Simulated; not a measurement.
# The self-interstitial O_i (4-fold void) in SnO2 (P4_2/mnm) at charge 0

How does the lattice of SnO2 (P4_2/mnm) respond to O_i (4-fold void) at charge 0, and which states lie at the filling edge? The model is a cell of 36 host atoms with 1 O put in.

Program: an electronic-structure code. Level of theory: plane-wave PAW DFT, PBEsol; relaxation and single points of a defect supercell. Results are calculated unless marked as measured.

**1. The structure**

The cell holds 37 atoms: 12 Sn and 25 O. Its edges and angles: a = 6.744 Å, b = 6.744 Å, c = 9.637 Å, α = 90.0°, β = 90.0°, γ = 90.0°. It derives from SnO2 (space group P4_2/mnm). Nearest the centre at fractional (0.250, 0.250, 0.750): O37 at 0.00 Å, O35 at 1.91 Å, O33 at 1.91 Å, O31 at 1.91 Å, O30 at 1.91 Å, Sn28 at 2.52 Å, Sn27 at 2.52 Å, Sn26 at 2.52 Å.

Known beforehand: the electronic dielectric constant, (4.59, 4.59, 4.90), and the static one, (13.49, 13.49, 10.42), computed on the host (DFPT, PBEsol).

The cell's shortest repeat is 6.7 Å.

**2. Relaxing the atoms, PBEsol**

The atoms start from small random displacements, which break the site symmetry. Forces are taken at one point at (¼, ¼, ¼).

Contents of q0.relax/input.yaml:

```yaml
crystal:
  lattice:
    - [4.76840094, 4.76840094, 0.0]
    - [-4.76840094, 4.76840094, 0.0]
    - [0.0, 0.0, 9.63728466]
  atoms:
    - { symbol: Sn, position: [0.0, 0.5, 0.16666667] }
    - { symbol: Sn, position: [0.5, 0.0, 0.16666667] }
    - { symbol: Sn, position: [0.0, 0.0, 0.0] }
    - { symbol: Sn, position: [0.5, 0.5, 0.0] }
    - { symbol: O, position: [0.0, 0.80625417, 0.16666667] }
    - { symbol: O, position: [0.5, 0.30625417, 0.16666667] }
    - { symbol: O, position: [0.0, 0.19374583, 0.16666667] }
    - { symbol: O, position: [0.5, 0.69374583, 0.16666667] }
    - { symbol: O, position: [0.30625417, 0.0, 0.0] }
    - { symbol: O, position: [0.80625417, 0.5, 0.0] }
    - { symbol: O, position: [0.19374583, 0.5, 0.0] }
    - { symbol: O, position: [0.69374583, 0.0, 0.0] }
    - { symbol: Sn, position: [0.0, 0.5, 0.5] }
    - { symbol: Sn, position: [0.5, 0.0, 0.5] }
    - { symbol: Sn, position: [0.0, 0.0, 0.33333333] }
    - { symbol: Sn, position: [0.5, 0.5, 0.33333333] }
    - { symbol: O, position: [0.0, 0.80625417, 0.5] }
    - { symbol: O, position: [0.5, 0.30625417, 0.5] }
    - { symbol: O, position: [0.0, 0.19374583, 0.5] }
    - { symbol: O, position: [0.5, 0.69374583, 0.5] }
    - { symbol: O, position: [0.30625417, 0.0, 0.33333333] }
    - { symbol: O, position: [0.80625417, 0.5, 0.33333333] }
    - { symbol: O, position: [0.19374583, 0.5, 0.33333333] }
    - { symbol: O, position: [0.69374583, 0.0, 0.33333333] }
    - { symbol: Sn, position: [0.0, 0.5, 0.83333333] }
    - { symbol: Sn, position: [0.5, 0.0, 0.83333333] }
    - { symbol: Sn, position: [0.0, 0.0, 0.66666667] }
    - { symbol: Sn, position: [0.5, 0.5, 0.66666667] }
    - { symbol: O, position: [0.0, 0.80625417, 0.83333333] }
    - { symbol: O, position: [0.5, 0.30625417, 0.83333333] }
    - { symbol: O, position: [0.0, 0.19374583, 0.83333333] }
    - { symbol: O, position: [0.5, 0.69374583, 0.83333333] }
    - { symbol: O, position: [0.30625417, 0.0, 0.66666667] }
    - { symbol: O, position: [0.80625417, 0.5, 0.66666667] }
    - { symbol: O, position: [0.19374583, 0.5, 0.66666667] }
    - { symbol: O, position: [0.69374583, 0.0, 0.66666667] }
    - { symbol: O, position: [0.25, 0.25, 0.75] }
  host:
    repeats: [1, 1, 3]
    atoms:
      - { symbol: Sn, position: [0.0, 0.5, 0.5] }
      - { symbol: Sn, position: [0.5, 0.0, 0.5] }
      # ... 10 more atoms of the perfect host
basis:
  ecutwfc: 420
  xc_grid: 2
hamiltonian:
  xc: pbesol
kpoints:
  mp_grid: { grid: [1, 1, 1], shift: [0.25, 0.25, 0.25] }
scf:
  occupations: { method: fixed }
  max_iter: 60
output:
  forces: true
  charged_corrections:
    epsilon: [4.59, 4.59, 4.9]
    static_epsilon: [13.49, 13.49, 10.42]
    defect_position: [0.25, 0.25, 0.75]
relax:
  f_tol: 0.02
  max_steps: 80
  random_displacement: { seed: 173 }
checkpoint:
  write: "../q0.relax.run"
  compress: false
  write_wavefunctions: true
  write_every: 100000
```

Run with:

```console
$ dft run input.yaml --threads 2 --pin off --max-ram 3768MiB --backend cpu --events-out ev --progress --plain --runs-dir out
```

Numbers of over 12 decimals in the logs are rounded to 6 here.

What it wrote:

```text
[... repeated set-up lines and file paths are left out, and long positions are rounded to six places ...]
Engine: dft, aarch64-unknown-linux-gnu
Pseudopotentials: kind: paw
Pseudopotential: Sn, paw, valence charge 14, recommended cutoff 420 eV (normal), Sn.paw
Pseudopotential: O, paw, valence charge 6, recommended cutoff 420 eV (normal), O.paw
Functional definition: PBEsol
  exchange = pbesol_x
  correlation = pbesol_c
Crystal: 37 atoms, lattice volume = 438.258 Å³
Basis set: ecut = 420 eV, 8561 PW (Γ), exchange–correlation on 96×96×144 points (8 copies of the dense FFT grid, shifted against one another)
Bands: 196, of which v1, the nominal top of the filled ones, is band 159 counted from 1 (158 counted from 0)
Symmetry: 1 space group operations
k-points: 1
Non-local potential: Sn, projectors of the file, l = 0: 2, l = 1: 2, l = 2: 2, l = 3: 2
Non-local potential: O, projectors of the file, l = 0: 2, l = 1: 2, l = 2: 1
PAW form: soft (Blöchl's): semilocal exchange-correlation on the pseudo side does not see the compensation charge
PAW frozen core: Sn, regenerated for the run's functional, and the local potential with it (the file was generated under x = pbe(κ = 0.804, μ = 0.219515), c = pbe(β = 0.066725))
PAW frozen core: O, regenerated for the run's functional, and the local potential with it (the file was generated under x = pbe(κ = 0.804, μ = 0.219515), c = pbe(β = 0.066725))
PAW one-centre angular grid: Sn, 590 points (default); XC on 64 Gauss nodes
PAW one-centre angular grid: O, 110 points (default); XC on 64 Gauss nodes
Initial density: superposition of atomic densities (neutral atoms: chi_scale 0, normalization atom), corrected by the library's trained network
Initial wavefunctions: pseudopotential atomic-orbital guess
Functional: x = pbesol(κ = 0.804, μ = 0.123457), c = pbesol(β = 0.046)
SCF iter   1: F=—  HF=-85409.687148 eV  |F-HF|=—  |Δ(HF+E_count)|=         —  Δρ=2.08e-2  dr2=1.54e0  ethr=1.77e-3  ⟨swp⟩=5.0  Hψ=598  notcnv=0  defer=35
preconditioner: auto → Resta (q_TF=auto, 2.586 Å⁻¹)  ε∞=3.7  [insulator: Δε(μ)=0.443 eV  Ē_g=19.145 eV  n_scr=122 (ndim 8)  ℏωp=31.6 eV  f_vac=0.027  ε∞_Penn≈3.7]
SCF iter   2: F=—  HF=-85409.390348 eV  |F-HF|=—  |Δ(HF+E_count)|=   2.97e-1  Δρ=1.23e-2  dr2=6.67e-1  ethr=4.85e-4  ⟨swp⟩=2.0  Hψ=271  notcnv=0  defer=35
SCF iter   3: F=—  HF=-85409.357532 eV  |F-HF|=—  |Δ(HF+E_count)|=   3.28e-2  Δρ=8.18e-3  dr2=3.13e-1  ethr=2.10e-4  ⟨swp⟩=3.0  Hψ=242  notcnv=0  defer=35
SCF iter   4: F=—  HF=-85409.324592 eV  |F-HF|=—  |Δ(HF+E_count)|=   3.29e-2  Δρ=4.11e-3  dr2=7.88e-2  ethr=9.83e-5  ⟨swp⟩=2.0  Hψ=216  notcnv=0  defer=34
SCF iter   5: F=—  HF=-85409.316797 eV  |F-HF|=—  |Δ(HF+E_count)|=   7.79e-3  Δρ=3.00e-3  dr2=1.98e-2  ethr=2.48e-5  ⟨swp⟩=2.0  Hψ=241  notcnv=0  defer=35
SCF iter   6: F=—  HF=-85409.315097 eV  |F-HF|=—  |Δ(HF+E_count)|=   1.70e-3  Δρ=1.63e-3  dr2=4.97e-3  ethr=6.24e-6  ⟨swp⟩=2.0  Hψ=229  notcnv=0  defer=35
SCF iter   7: F=—  HF=-85409.314690 eV  |F-HF|=—  |Δ(HF+E_count)|=   4.07e-4  Δρ=9.61e-4  dr2=1.82e-3  ethr=1.56e-6  ⟨swp⟩=2.0  Hψ=198  notcnv=0  defer=33
SCF iter   8: F=—  HF=-85409.314645 eV  |F-HF|=—  |Δ(HF+E_count)|=   4.50e-5  Δρ=3.72e-4  dr2=5.88e-4  ethr=5.71e-7  ⟨swp⟩=2.0  Hψ=240  notcnv=0  defer=34
SCF iter   9: F=—  HF=-85409.314619 eV  |F-HF|=—  |Δ(HF+E_count)|=   2.55e-5  Δρ=2.09e-4  dr2=1.71e-4  ethr=1.85e-7  ⟨swp⟩=2.0  Hψ=166  notcnv=0  defer=34
SCF iter  10: F=-85409.314616 eV  HF=-85409.314614 eV  |F-HF|=1.47e-6  |Δ(HF+E_count)|=   5.16e-6  Δρ=4.64e-5  dr2=7.62e-6  ethr=3.14e-9  ⟨swp⟩=4.0  Hψ=657  notcnv=0
SCF 1 converged in 10 iterations: F = -85409.314616 eV  dr2 = 7.62e-6
  greatest PAW one-centre occupation: 0.997 electrons in one spin orbital (limit 2), on the Sn atom at site 15 (counted from 0), in its partial waves of l = 2
relax step   1: F+E_penalty+E_count = -85409.31461564 eV  Δ(F+E_penalty+E_count) = +0.000e0 eV  max|allowed force component| = 5.136e0 eV/Å  Δτ_max = 0.0000 Å  (10 SCF iters, dr2 threshold 1.00e-5 eV, accepted)
[... the SCF cycles and remarks between the steps are left out from here to the last step ...]
relax step   2: F+E_penalty+E_count = -85411.88501723 eV  Δ(F+E_penalty+E_count) = -2.570e0 eV  max|allowed force component| = 3.766e0 eV/Å  Δτ_max = 0.1948 Å  (8 SCF iters, dr2 threshold 1.00e-4 eV, accepted)
relax step   3: F+E_penalty+E_count = -85413.08264585 eV  Δ(F+E_penalty+E_count) = -1.198e0 eV  max|allowed force component| = 1.802e0 eV/Å  Δτ_max = 0.1985 Å  (7 SCF iters, dr2 threshold 1.00e-4 eV, accepted)
relax step   4: F+E_penalty+E_count = -85413.56935696 eV  Δ(F+E_penalty+E_count) = -4.867e-1 eV  max|allowed force component| = 7.862e-1 eV/Å  Δτ_max = 0.1961 Å  (7 SCF iters, dr2 threshold 1.00e-4 eV, accepted)
relax step   5: F+E_penalty+E_count = -85413.82935523 eV  Δ(F+E_penalty+E_count) = -2.600e-1 eV  max|allowed force component| = 4.704e-1 eV/Å  Δτ_max = 0.2000 Å  (7 SCF iters, dr2 threshold 1.00e-4 eV, accepted)
relax step   6: F+E_penalty+E_count = -85413.97036639 eV  Δ(F+E_penalty+E_count) = -1.410e-1 eV  max|allowed force component| = 3.731e-1 eV/Å  Δτ_max = 0.2000 Å  (7 SCF iters, dr2 threshold 4.21e-5 eV, accepted)
relax step   7: F+E_penalty+E_count = -85414.01566715 eV  Δ(F+E_penalty+E_count) = -4.530e-2 eV  max|allowed force component| = 4.268e-1 eV/Å  Δτ_max = 0.2000 Å  (7 SCF iters, dr2 threshold 4.98e-5 eV, accepted)
relax step   8: F+E_penalty+E_count = -85414.11434837 eV  Δ(F+E_penalty+E_count) = -9.868e-2 eV  max|allowed force component| = 5.336e-1 eV/Å  Δτ_max = 0.2000 Å  (7 SCF iters, dr2 threshold 1.00e-4 eV, accepted)
relax step   9: F+E_penalty+E_count = -85414.09338367 eV  Δ(F+E_penalty+E_count) = +2.096e-2 eV  max|allowed force component| = 1.506e0 eV/Å  Δτ_max = 0.1900 Å  (7 SCF iters, dr2 threshold 1.00e-4 eV, rejected (line search))
relax step  10: F+E_penalty+E_count = -85414.22483511 eV  Δ(F+E_penalty+E_count) = -1.105e-1 eV  max|allowed force component| = 3.934e-1 eV/Å  Δτ_max = 0.0950 Å  (9 SCF iters, accepted)
relax step  11: F+E_penalty+E_count = -85414.30568942 eV  Δ(F+E_penalty+E_count) = -8.085e-2 eV  max|allowed force component| = 5.402e-1 eV/Å  Δτ_max = 0.0974 Å  (6 SCF iters, dr2 threshold 8.41e-5 eV, accepted)
relax step  12: F+E_penalty+E_count = -85414.39644684 eV  Δ(F+E_penalty+E_count) = -9.076e-2 eV  max|allowed force component| = 3.816e-1 eV/Å  Δτ_max = 0.1500 Å  (7 SCF iters, dr2 threshold 1.00e-4 eV, accepted)
relax step  13: F+E_penalty+E_count = -85414.40569054 eV  Δ(F+E_penalty+E_count) = -9.244e-3 eV  max|allowed force component| = 1.403e-1 eV/Å  Δτ_max = 0.0312 Å  (5 SCF iters, dr2 threshold 7.27e-5 eV, accepted)
relax step  14: F+E_penalty+E_count = -85414.40235531 eV  Δ(F+E_penalty+E_count) = +3.335e-3 eV  max|allowed force component| = 1.635e-1 eV/Å  Δτ_max = 0.0568 Å  (7 SCF iters, dr2 threshold 2.66e-6 eV, rejected (line search))
relax step  15: F+E_penalty+E_count = -85414.40888610 eV  Δ(F+E_penalty+E_count) = -3.196e-3 eV  max|allowed force component| = 4.396e-2 eV/Å  Δτ_max = 0.0284 Å  (8 SCF iters, accepted)
SCF iter   1: F=—  HF=-85414.409522 eV  |F-HF|=—  |Δ(HF+E_count)|=         —  Δρ=1.66e-3  dr2=2.67e-3  ethr=2.05e-5  ⟨swp⟩=5.0  Hψ=376  notcnv=0  defer=35
SCF iter   2: F=—  HF=-85414.409155 eV  |F-HF|=—  |Δ(HF+E_count)|=   3.67e-4  Δρ=8.27e-4  dr2=7.60e-4  ethr=8.40e-7  ⟨swp⟩=1.0  Hψ=212  notcnv=0  defer=35
SCF iter   3: F=—  HF=-85414.409079 eV  |F-HF|=—  |Δ(HF+E_count)|=   7.69e-5  Δρ=1.12e-4  dr2=4.77e-5  ethr=2.39e-7  ⟨swp⟩=2.0  Hψ=323  notcnv=0  defer=33
SCF iter   4: F=—  HF=-85414.408980 eV  |F-HF|=—  |Δ(HF+E_count)|=   9.85e-5  Δρ=8.08e-5  dr2=2.41e-5  ethr=1.50e-8  ⟨swp⟩=2.0  Hψ=323  notcnv=0  defer=32
SCF iter   5: F=—  HF=-85414.408977 eV  |F-HF|=—  |Δ(HF+E_count)|=   3.12e-6  Δρ=2.94e-5  dr2=3.40e-6  ethr=7.58e-9  ⟨swp⟩=2.0  Hψ=323  notcnv=0  defer=32
SCF iter   6: F=—  HF=-85414.408977 eV  |F-HF|=—  |Δ(HF+E_count)|=   1.39e-7  Δρ=1.43e-5  dr2=8.00e-7  ethr=1.07e-9  ⟨swp⟩=2.0  Hψ=252  notcnv=0  defer=32
SCF iter   7: F=-85414.408977 eV  HF=-85414.408977 eV  |F-HF|=1.46e-8  |Δ(HF+E_count)|=   5.42e-8  Δρ=2.62e-6  dr2=2.85e-8  ethr=3.14e-11  ⟨swp⟩=4.0  Hψ=758  notcnv=0
SCF 16 converged in 7 iterations: F = -85414.408977 eV  dr2 = 2.85e-8
relax step  16: F+E_penalty+E_count = -85414.40897676 eV  Δ(F+E_penalty+E_count) = -9.066e-5 eV  max|allowed force component| = 9.438e-3 eV/Å  Δτ_max = 0.0093 Å  (7 SCF iters, accepted)
NSCF: frozen V_eff on 1 k-points
the band table was solved once a step of the walk had ended and its energy, with any forces and stress, was formed, with the checks that follow a solve (899 applications of the Hamiltonian). They found nothing against the state; [...]
SCF converged after 7 iterations
Free energy (F): -85414.408977 eV
Harris-Foulkes:  -85414.408977 eV  (|F-HF|=1.46e-8)
Internal energy: -85414.408977 eV  (E = F + TS)
E sigma→0 (E₀):  -85414.408977 eV
Fermi energy:    9.285769 eV
--- Per-component energies (eV) ---
  E_band       = -752.834373
  E_kinetic    = 6658.340597
  E_local      = -17398.215436  (includes V_loc(G=0)·N_el)
  E_nonlocal   = 883.869870
  E_hartree    = 8967.137332
  E_xc         = -6336.368679
  E_vxc        = -3465.622436  (∫ρ·V_xc dr)
  E_paw        = -52731.446790  (= ΣΔE_a)
  E_vpaw       = -5365.539503  (= ΣTr[D̂ρ^β])
  E_aug_tail   = 0.061479  (compensation charges beyond the density's cutoff)
  E_ewald      = -25462.087624
  E_core_change = 4.300275  (= ΣΔE_core)
  E_smearing   = -0.000000  (= −TS)
  E_closure    = -0.000000  (closes the sum)
  Σ components = -85414.408977   (vs F -85414.408977, Δ=0.00e0)
--- Forces (eV/Å), atoms counted from 1 ---
  atom   1  Sn     0.00136343    -0.00187461     0.00323444
  atom   2  Sn     0.00033526     0.00029173     0.00385156
  atom   3  Sn     0.00157207    -0.00015220     0.00105178
  atom   4  Sn     0.00071197     0.00253127     0.00189721
  atom   5  O      0.00184848     0.00452735    -0.00124316
  atom   6  O      0.00197877     0.00383380    -0.00115826
  atom   7  O     -0.00120234    -0.00443736    -0.00174183
  atom   8  O     -0.00307235    -0.00231114    -0.00005487
  atom   9  O     -0.00429624     0.00296575    -0.00264558
  atom  10  O     -0.00501676     0.00122275    -0.00067228
  atom  11  O      0.00474650    -0.00394446    -0.00058304
  atom  12  O      0.00330416    -0.00367251    -0.00009241
  atom  13  Sn     0.00047934     0.00043840    -0.00094700
  atom  14  Sn    -0.00362524     0.00136030    -0.00317868
  atom  15  Sn    -0.00104298    -0.00107750    -0.00078425
  atom  16  Sn     0.00091927     0.00000365     0.00246308
  atom  17  O     -0.00186061     0.00243716     0.00318758
  atom  18  O      0.00134064     0.00283042    -0.00036641
  atom  19  O     -0.00161829    -0.00441643     0.00136514
  atom  20  O     -0.00255989    -0.00466275     0.00102493
  atom  21  O     -0.00327339     0.00575190     0.00092421
  atom  22  O     -0.00207719     0.00552861    -0.00183963
  atom  23  O      0.00288122    -0.00438397    -0.00071061
  atom  24  O      0.00292124    -0.00352596    -0.00090388
  atom  25  Sn    -0.00190296     0.00259230    -0.00109350
  atom  26  Sn     0.00133375     0.00081054    -0.00049767
  atom  27  Sn     0.00387915    -0.00585695    -0.00334565
  atom  28  Sn     0.00047522    -0.00018141    -0.00420215
  atom  29  O      0.00310332     0.00362697     0.00061805
  atom  30  O      0.00345721     0.00180888     0.00050200
  atom  31  O     -0.00132696     0.00177149     0.00023326
  atom  32  O     -0.00592095    -0.00180473    -0.00024021
  atom  33  O      0.00943995     0.00252921    -0.00445138
  atom  34  O     -0.00316340     0.00198177    -0.00077728
  atom  35  O      0.00002703     0.00007145     0.00229716
  atom  36  O     -0.00034018    -0.00123006     0.00826423
  atom  37  O     -0.00372819    -0.00533009     0.00061455
  max |Σ_I F_I| component: 9.01e-5 eV/Å
--- Band table (eV) ---
  k-point 0: bands = ["-12.6517", "-11.6944", "-11.5943", "-11.5663", [... 188 left out ...] "19.7568", "19.8255", "19.9372", "20.3452"]
--- Relaxed structure (16 steps of the walk, 14 accepted, 0 SCFs on fresh bases) ---
  F+E_penalty+E_count = -85414.40897676 eV   max|allowed force component| = 9.438e-3 eV/Å
  atoms:
    - { symbol: Sn, position: [0.004787, 0.506863, 0.168548] }
    - { symbol: Sn, position: [0.497520, 0.006663, 0.168508] }
    - { symbol: Sn, position: [0.004749, 0.007423, 0.002263] }
    - { symbol: Sn, position: [0.502137, 0.516356, 0.002585] }
    - { symbol: O, position: [0.009610, 0.813043, 0.168856] }
    - { symbol: O, position: [0.500162, 0.313048, 0.165425] }
    - { symbol: O, position: [0.005197, 0.200716, 0.168348] }
    - { symbol: O, position: [0.495671, 0.700358, 0.171619] }
    - { symbol: O, position: [0.308628, 0.010218, 0.003653] }
    - { symbol: O, position: [0.808327, 0.520259, 0.004804] }
    - { symbol: O, position: [0.194922, 0.503458, -0.000677] }
    - { symbol: O, position: [0.698864, -0.002408, 0.009016] }
    - { symbol: Sn, position: [-0.003853, 0.507178, 0.501626] }
    - { symbol: Sn, position: [0.514921, -0.000570, 0.492104] }
    - { symbol: Sn, position: [0.005201, 0.006439, 0.334972] }
    - { symbol: Sn, position: [0.502202, 0.496883, 0.334525] }
    - { symbol: O, position: [-0.033677, 0.812001, 0.498264] }
    - { symbol: O, position: [0.500208, 0.305050, 0.503454] }
    - { symbol: O, position: [-0.003401, 0.198397, 0.503609] }
    - { symbol: O, position: [0.516135, 0.690605, 0.496194] }
    - { symbol: O, position: [0.309011, 0.007897, 0.333603] }
    - { symbol: O, position: [0.808409, 0.497058, 0.332240] }
    - { symbol: O, position: [0.194917, 0.506119, 0.337877] }
    - { symbol: O, position: [0.699255, 0.011833, 0.327774] }
    - { symbol: Sn, position: [-0.003818, 0.506501, 0.835595] }
    - { symbol: Sn, position: [0.513867, 0.014240, 0.844977] }
    - { symbol: Sn, position: [-0.016294, 0.006603, 0.668714] }
    - { symbol: Sn, position: [0.498221, 0.507043, 0.668582] }
    - { symbol: O, position: [-0.000187, 0.815248, 0.833773] }
    - { symbol: O, position: [0.518537, 0.322867, 0.840708] }
    - { symbol: O, position: [-0.035132, 0.201779, 0.839048] }
    - { symbol: O, position: [0.496744, 0.708515, 0.833982] }
    - { symbol: O, position: [0.289435, -0.081429, 0.622008] }
    - { symbol: O, position: [0.804958, 0.508351, 0.668615] }
    - { symbol: O, position: [0.191856, 0.506024, 0.668602] }
    - { symbol: O, position: [0.681255, 0.005595, 0.668895] }
    - { symbol: O, position: [0.288138, 0.095230, 0.714759] }
```

Wall time 99 s (2 threads of Arm Neoverse V2, shared host); peak memory 0.78 GiB; 3.2 min of CPU time.

[end of part 1 of 2]

[Logs are printed without paths, hosts, clocks, repeated set-up lines and the standing remarks that a program may print on its own settings, such as how far it seeks lower states.]

[Hosts, paths, dates, database ids (printed as entryN), source tags and the programs' standing remarks are cut or masked in the printed files.]

[A defect's name tells the site on which it was built; relaxed atoms can leave that site.]

[For some hosts the program warned that the k-mesh of the response run may be too coarse for force constants and the static dielectric constant; such warnings are not shown here.]
